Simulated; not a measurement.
# Optical spectrum of SrH2O2 (model structure), level by level

Aim: to see which settings the spectrum of SrH2O2 (model structure) depends on, and what each costs. The structure is a model built here, which may or may not match a known phase.

Program: an electronic-structure code. Level of theory: DFT, PBE, plane-wave PAW, default files, scalar-relativistic, independent-particle optical response without local fields. Results are calculated unless marked as measured.

### Step 1. The structure

The cell holds 5 atoms: 1 Sr, 2 O and 2 H. Its edges and angles: a = 3.755 Å, b = 3.755 Å, c = 32.606 Å, α = 90.0°, β = 90.0°, γ = 120.0°. All Ca replaced by Sr in a single layer of CaH2O2. Vacuum lies along c. The height across the vacuum is the one that the program set for its solve, not the one typed.

### Step 2. Relaxation

The structure was built or cut out here, so it is relaxed before any spectrum is computed.

This step: DFT, PBE, plane-wave PAW, default files, scalar-relativistic, relaxation.

Contents of input.yaml:

```yaml
crystal:
  lattice:
    - [3.75487, 0.0, 0.0]
    - [-1.877435, 3.2518128, 0.0]
    - [0.0, 0.0, 20.208727]
  atoms:
    - { symbol: Sr, position: [0.66666667, 0.33333333, 0.5] }
    - { symbol: O, position: [0.0, 0.0, 0.55951876] }
    - { symbol: O, position: [0.33333333, 0.66666667, 0.44048124] }
    - { symbol: H, position: [0.0, 0.0, 0.60894398] }
    - { symbol: H, position: [0.33333333, 0.66666667, 0.39105602] }
  periodic: [true, true, false]
kpoints:
  mp_grid: { grid: [8, 8, 1] }
scf:
  occupations: { method: fermi_dirac, width: 0.05 }
hamiltonian:
  xc: pbe
  pseudopotentials: { kind: paw }
output:
  forces: true
  stress: true
relax:
  f_tol: 0.02
  max_steps: 50
  cell: {}
```

On the command line:

```bash
$ dft run input.yaml --threads 4 --pin off --max-ram 8192MiB --backend cpu --events-out ev --progress --plain --runs-dir out
```

Numbers of over 12 decimals in the logs are rounded to 6 here.

The program printed:

```text
[...]
cell:  # Å, volume = 431.9571 Å³
    - [3.911137, 0.0, 0]
    - [-1.955569, 3.387144, 0]
    - [0, 0, 32.606477]
  atoms:
    - { symbol: Sr, position: [0.666667, 0.333333, 0.309888] }
    - { symbol: O, position: [-6.476300973533495e-17, -3.700743411970604e-17, 0.346162] }
    - { symbol: O, position: [0.333333, 0.666667, 0.273614] }
    - { symbol: H, position: [-6.476300973533495e-17, -3.700743411970604e-17, 0.375837] }
    - { symbol: H, position: [0.333333, 0.666667, 0.243939] }
[key lines of the parts left out:]
SCF converged after 6 iterations
Free energy (F): -4714.988977 eV
Fermi energy:    -3.098064 eV
P = ½ c Tr σ = 0.0172 N/m
```

Elapsed: 13 s, on 4 threads of Intel Xeon Platinum 8488C (Sapphire Rapids), shared host; peak memory 0.78 GiB.

With the open boundary the program solves in a cell lengthened to 32.6 Å along the normal; volumes below are of that cell.

Step by step:

| step | energy less that of the first step (eV) | largest force component (eV/Å) | volume (Å³) |
| --- | --- | --- | --- |
| 1 | 0.0000 | 1.6883 | 398.13 |
| 2 | -0.0876 | 0.4364 | 418.00 |
| 3 | -0.0983 | 0.3031 | 432.95 |
| 4 | -0.1078 | 0.0118 | 427.19 |
| 5* | -0.1312 | 0.0151 | 427.19 |
| 6 | -0.1307 | 0.0271 | 430.65 |
| 7 | -0.1301 | 0.0084 | 431.96 |
| 8* | -0.1328 | 0.0079 | 431.96 |

Relaxation steps marked * repeat the geometry before them on a plane-wave basis chosen anew for their cell, so energy and pressure can jump there.

Forces are held to the 12 operations that the run works with; a distortion that breaks them can't arise in this run.

| cell as run | before | after | change |
| --- | --- | --- | --- |
| a (Å) | 3.755 | 3.911 | +4.2 % |
| b (Å) | 3.755 | 3.911 | +4.2 % |

The atoms that moved most (Å, along periodic axes as changes of fractional coordinates times the final cell, across vacuum about the mean position):

```
atom     dx     dy      dz  length
  H5  0.000  0.000   0.051   0.051
  H4  0.000  0.000  -0.051   0.051
  O3  0.000  0.000   0.020   0.020
  O2  0.000  0.000  -0.020   0.020
```

Final coordinates:

```xyz
5
Lattice="3.9111 0.0000 0.0000 -1.9556 3.3871 0.0000 0.0000 0.0000 32.6065" Properties=species:S:1:pos:R:3
Sr    1.9556    1.1290   10.1044
O     0.0000    0.0000   11.2871
O     0.0000    2.2581    8.9216
H     0.0000    0.0000   12.2547
H     0.0000    2.2581    7.9540
```

The relaxation ends with a largest force component of 0.0079 eV/Å.

### Step 3. Spectrum

The spectrum is a sum over vertical transitions between filled and empty bands at the fixed density, so many empty bands are needed.

This step: DFT, PBE, plane-wave PAW, default files, scalar-relativistic, independent-particle optical response without local fields.

Contents of input.yaml:

```yaml
crystal:
  lattice:
    - [3.9111373387, 0.0, 0.0]
    - [-1.9555686693, 3.387144293, 0.0]
    - [0.0, 0.0, 19.3]
  atoms:
    - { symbol: Sr, position: [0.6666666667, 0.3333333333, 0.5] }
    - { symbol: O, position: [0.0, 0.0, 0.5612829212] }
    - { symbol: O, position: [0.3333333333, 0.6666666667, 0.4387170788] }
    - { symbol: H, position: [0.0, 0.0, 0.6114180911] }
    - { symbol: H, position: [0.3333333333, 0.6666666667, 0.3885819089] }
kpoints:
  mp_grid: { grid: [8, 8, 1] }
scf:
  occupations: { method: fixed }
hamiltonian:
  xc: pbe
  pseudopotentials: { kind: paw }
output:
  optics:
    e_range: [0, 10]
    de: 0.05
    sigma: 0.1
    nscf_kmesh: { grid: [12, 12, 1] }
    bands: { spectra_wanted_up_to: 10 }
```

The program printed:

```text
[...]
Crystal: 5 atoms, lattice volume = 255.678 Å³
Basis set: ecut = 420 eV, 5033 PW (Γ)
Bands: 17, of which v1, the nominal top of the filled ones, is band 12 counted from 1 (11 counted from 0)
[...]
k-points: 10 of 64
[...]
SCF 1 converged in 10 iterations: F = -4714.989012 eV  dr2 = 2.51e-13
[...]
SCF converged after 10 iterations
Free energy (F): -4714.989012 eV
[...]
Fermi energy:    -3.046502 eV
[...]
(head of the table of spectra)
# eps_inf(xx yy zz) = 1.441645 1.441645 1.413028
# eps_inf_bands = all
# eps_inf_summed_bands(xx yy zz) = 1.376808 1.376808 1.344207
# eps_inf_completed(xx yy zz) = 1.441645 1.441645 1.413028
# k_sum = mesh_cells
# eps2_relative_error = 0.0013
# eps_inf_relative_error = 0.0070
# f_sum_n_eff(xx yy zz) = 10.947419 10.947419 12.192115 of n_electrons = 24.000000
# f_sum_n_eff_momentum_only(xx yy zz) = 12.390835 12.390835 13.614835
# n_bands = 37
# n_bands_set_by = photon_energy
# valid_up_to_ev = 13.300094
# evaluated_top_ev = 48.900000
# all_electron_strengths = true
# band_completion = completed
# lanczos_steps = 11
# wanted_up_to_ev = 10.000000
# change_inside_cells = 0.0013 (estimated)
```

Elapsed: 8.1 s, on 4 threads; peak memory 1.1 GiB.

This step gave:

- static polarisability along x: 0.6783 Å
- onset (0.5 % absorbance, or the direct gap if higher): 3.717 eV
- strongest absorbance peak: 7.907 eV
- peak absorbance: 5.313 %
- least direct gap on the mesh: 3.717 eV
- bands summed: 37
- spectra valid up to: 13.30 eV
- program's estimate of the k-sum error in Im epsilon: 0.13 %
- electrons in the f-sum: 10.95

The absorbance of the free sheet, E ∥ x or y by photon energy; read off at these points:

photon energy (eV), absorbance of the free sheet, E ∥ x or y (%) and a bar:
```
    3.250       0.00 
    3.500       0.00 
    3.750       0.73 ####
    4.000       0.93 #####
    4.250       0.80 #####
    4.500       0.71 ####
    4.750       0.64 ####
    5.000       0.70 ####
    5.250       1.26 #######
    5.500       1.13 ######
    5.750       1.03 ######
    6.000       0.96 #####
    6.250       0.96 #####
    6.500       1.56 #########
    6.750       2.19 ############
    7.000       4.08 #######################
    7.150       4.47 #########################
    7.250       4.32 ########################
    7.500       3.62 ####################
    7.750       3.49 ####################
    7.900       5.31 ##############################
    8.000       4.44 #########################
    8.250       3.25 ##################
    8.500       3.57 ####################
    8.550       3.63 ####################
    8.750       2.86 ################
    9.000       2.25 #############
    9.250       2.60 ###############
    9.500       3.34 ###################
    9.750       4.18 ########################
   10.000       4.57 ##########################
```

The most distinct maxima of the absorbance of the free sheet, E ∥ x or y lie at 7.15 and 7.90 eV, the highest at 7.9 eV. 

### Step 4. Functional LDA

The cell stays as it is, so only the potential changes with the functional.

This step: DFT, LDA, plane-wave PAW, default files, scalar-relativistic, independent-particle optical response without local fields.

Edit input.yaml of step 3 so:

```diff
@@ -16,3 +16,3 @@
 hamiltonian:
-  xc: pbe
+  xc: lda
   pseudopotentials: { kind: paw }
```

The program printed:

```text
[...]
Crystal: 5 atoms, lattice volume = 255.678 Å³
Basis set: ecut = 420 eV, 5033 PW (Γ)
Bands: 17, of which v1, the nominal top of the filled ones, is band 12 counted from 1 (11 counted from 0)
[...]
k-points: 10 of 64
[...]
SCF 1 converged in 9 iterations: F = -4590.016923 eV  dr2 = 2.69e-12
[...]
SCF converged after 9 iterations
Free energy (F): -4590.016923 eV
[...]
Fermi energy:    -3.298386 eV
[...]
(head of the table of spectra)
# eps_inf(xx yy zz) = 1.466648 1.466648 1.422405
# eps_inf_bands = all
# eps_inf_summed_bands(xx yy zz) = 1.401719 1.401719 1.351796
# eps_inf_completed(xx yy zz) = 1.466648 1.466648 1.422405
# k_sum = mesh_cells
# eps2_relative_error = 0.0014
# eps_inf_relative_error = 0.0070
# f_sum_n_eff(xx yy zz) = 11.007301 11.007301 12.116921 of n_electrons = 24.000000
# f_sum_n_eff_momentum_only(xx yy zz) = 12.508106 12.508106 13.566045
# n_bands = 36
# n_bands_set_by = photon_energy
# valid_up_to_ev = 12.910157
# evaluated_top_ev = 48.600000
# all_electron_strengths = true
# band_completion = completed
# lanczos_steps = 11
# wanted_up_to_ev = 10.000000
# change_inside_cells = 0.0014 (estimated)
```

The job ended after 7.7 s (4 threads; peak memory 0.94 GiB; 28 s of CPU time).

Numbers from this step:

* static polarisability along x: 0.7167 Å
* onset (0.5 % absorbance, or the direct gap if higher): 3.720 eV
* strongest absorbance peak: 7.804 eV
* peak absorbance: 4.891 %
* least direct gap on the mesh: 3.720 eV
* bands summed: 36
* spectra valid up to: 12.91 eV
* program's estimate of the k-sum error in Im epsilon: 0.14 %
* electrons in the f-sum: 11.01

The runs together. The absorbance of the free sheet by photon energy; read off at these points:

| photon energy (eV) | base run (%) | functional LDA (%) |
| --- | --- | --- |
| 3.250 | 0 | 0 |
| 3.500 | 0.00112 | 0.00111 |
| 3.750 | 0.728 | 0.834 |
| 4.000 | 0.933 | 1.12 |
| 4.250 | 0.802 | 0.978 |
| 4.500 | 0.710 | 0.885 |
| 4.750 | 0.640 | 0.815 |
| 5.000 | 0.703 | 0.768 |
| 5.250 | 1.26 | 1.32 |
| 5.500 | 1.13 | 1.52 |
| 5.750 | 1.03 | 1.37 |
| 6.000 | 0.963 | 1.29 |
| 6.250 | 0.959 | 1.30 |
| 6.500 | 1.56 | 2.05 |
| 6.750 | 2.19 | 3.12 |
| 7.000 | 4.08 | 4.30 |
| 7.150 | 4.47 | 4.22 |
| 7.250 | 4.32 | 4.52 |
| 7.500 | 3.62 | 4.28 |
| 7.750 | 3.49 | 4.63 |
| 7.800 | 4.05 | 4.89 |
| 7.900 | 5.31 | 4.43 |
| 8.000 | 4.44 | 4.34 |
| 8.250 | 3.25 | 2.88 |
| 8.500 | 3.57 | 3.03 |
| 8.550 | 3.63 | 3.02 |
| 8.750 | 2.86 | 2.48 |
| 9.000 | 2.25 | 2.13 |
| 9.250 | 2.60 | 2.77 |
| 9.500 | 3.34 | 3.66 |
| 9.750 | 4.18 | 4.04 |
| 10.000 | 4.57 | 4.46 |

The static polarisability goes from 0.678 to 0.717 Å, the least direct gap stays at 3.72 eV, the onset stays at 3.72 eV and the strongest peak goes from 7.91 to 7.80 eV, at about the same cost.

### Step 5. Spin-orbit coupling

Spin-orbit coupling splits p, d and f bands, most on heavy atoms, and doubles the states to solve for.

This step: DFT, PBE, plane-wave PAW, default files, with spin-orbit coupling, independent-particle optical response without local fields.

Edit input.yaml of step 4 so:

```diff
@@ -16,4 +16,7 @@
 hamiltonian:
-  xc: lda
-  pseudopotentials: { kind: paw }
+  xc: pbe
+  pseudopotentials: { kind: paw_fr }
+magnetization:
+  noncollinear: true
+  spin_orbit: true
 output:
```

The program printed:

```text
[...]
Crystal: 5 atoms, lattice volume = 255.678 Å³
Basis set: ecut = 420 eV, 5033 PW (Γ)
Bands: 34, of which v1, the nominal top of the filled ones, is band 24 counted from 1 (23 counted from 0)
[...]
k-points: 10 of 64
[...]
SCF 1 converged in 11 iterations: F = -4715.603192 eV  dr2 = 5.62e-13
[...]
SCF converged after 11 iterations
Magnetization: |M| = 0.0000 μB,  M = (+0.0000, +0.0000, +0.0000) μB
[...]
Free energy (F): -4715.603192 eV
[...]
Fermi energy:    -3.027425 eV
[...]
(head of the table of spectra)
# eps_inf(xx yy zz) = 1.441286 1.441286 1.413216
# eps_inf_bands = all
# eps_inf_summed_bands(xx yy zz) = 1.373446 1.373446 1.340216
# eps_inf_completed(xx yy zz) = 1.441286 1.441286 1.413216
# k_sum = mesh_cells
# eps2_relative_error = 0.0013
# eps_inf_relative_error = 0.0068
# f_sum_n_eff(xx yy zz) = 10.737679 10.737679 11.968277 of n_electrons = 24.000000
# f_sum_n_eff_momentum_only(xx yy zz) = 12.197908 12.197908 13.397026
# n_bands = 72
# n_bands_set_by = photon_energy
# valid_up_to_ev = 12.911258
# evaluated_top_ev = 48.650000
# all_electron_strengths = true
# band_completion = completed
# lanczos_steps = 12
# wanted_up_to_ev = 10.000000
# change_inside_cells = 0.0016 (estimated)
```

Elapsed: 52 s, on 4 threads; peak memory 1.5 GiB.

Numbers from this step:

| Item | Value |
| --- | --- |
| static polarisability along x | 0.6777 Å |
| onset (0.5 % absorbance, or the direct gap if higher) | 3.711 eV |
| strongest absorbance peak | 7.908 eV |
| peak absorbance | 5.303 % |
| least direct gap on the mesh | 3.698 eV |
| bands summed | 72 |
| program's estimate of the k-sum error in Im epsilon | 0.13 % |
| electrons in the f-sum | 10.74 |

The runs together. The absorbance of the free sheet by photon energy; read off at these points:

```csv
photon energy (eV),base run (%),spin-orbit coupling (%)
3.250,0,0
3.500,0.00112,0.00155
3.750,0.728,0.721
4.000,0.933,0.934
4.250,0.802,0.802
4.500,0.710,0.710
4.750,0.640,0.640
5.000,0.703,0.705
5.250,1.26,1.26
5.500,1.13,1.13
5.750,1.03,1.03
6.000,0.963,0.964
6.250,0.959,0.959
6.500,1.56,1.56
6.750,2.19,2.18
7.000,4.08,4.08
7.150,4.47,4.46
7.250,4.32,4.33
7.500,3.62,3.62
7.750,3.49,3.49
7.900,5.31,5.29
8.000,4.44,4.45
8.250,3.25,3.25
8.500,3.57,3.57
8.550,3.63,3.62
8.750,2.86,2.87
9.000,2.25,2.25
9.250,2.60,2.60
9.500,3.34,3.33
9.750,4.18,4.17
10.000,4.57,4.57
```

The static polarisability stays at 0.678 Å, the least direct gap goes from 3.72 to 3.70 eV, the onset hardly moves (3.717 to 3.711 eV) and the strongest peak stays at 7.91 eV, at 6.4 times the base run's time.

### Step 6. Runs side by side

Times are for 4 threads of Intel Xeon Platinum 8488C (Sapphire Rapids), shared host. The runs compared:

```csv
no.,run,static polarisability along x (Å),strongest absorbance peak (eV),least direct gap on the mesh (eV),"onset (0.5 % absorbance, or the direct gap if higher) (eV)",time,memory (GiB)
1,spectrum,0.6783,7.907,3.717,3.717,8.1 s,1.1
2,functional LDA,0.7167,7.804,3.720,3.720,7.7 s,0.94
3,spin-orbit coupling,0.6777,7.908,3.698,3.711,52 s,1.5
```

### Step 7. Outcome

```
static polarisability along x                         : 0.678 Å
onset (0.5 % absorbance, or the direct gap if higher) : 3.72 eV
strongest absorbance peak                             : 7.91 eV
peak absorbance                                       : 5.31 %
```

The static polarisability moves most in “functional LDA” (+6 %). It changes by under 1 % in “spin-orbit coupling”. In the base run the highest peak of the absorbance is 5.3 % of normally incident light, at 7.91 eV (E ∥ x, up to 10 eV). Across the runs of step 6 the static polarisability along x runs from 0.678 Å (spin-orbit coupling) to 0.717 Å (functional LDA), while the wall time spans a factor of 6.7. Excitons and phonon-assisted transitions are missing, and so are local fields; PBE gaps are as a rule too small, which pulls the onset down and the polarisability up. In the base run ε includes the program's bounded estimate of what the bands above those summed add. In the base run the cell is 19.3 Å high, and the in-plane polarisability is (ε − 1) times that height over 4π; a run in another cell uses its own height.

[Logs are printed without paths, hosts, clocks, repeated set-up lines and the standing remarks that a program may print on its own settings, such as how far it seeks lower states.]

[Hosts, paths, dates, database ids (printed as entryN), source tags and the programs' standing remarks are cut or masked in the printed files.]
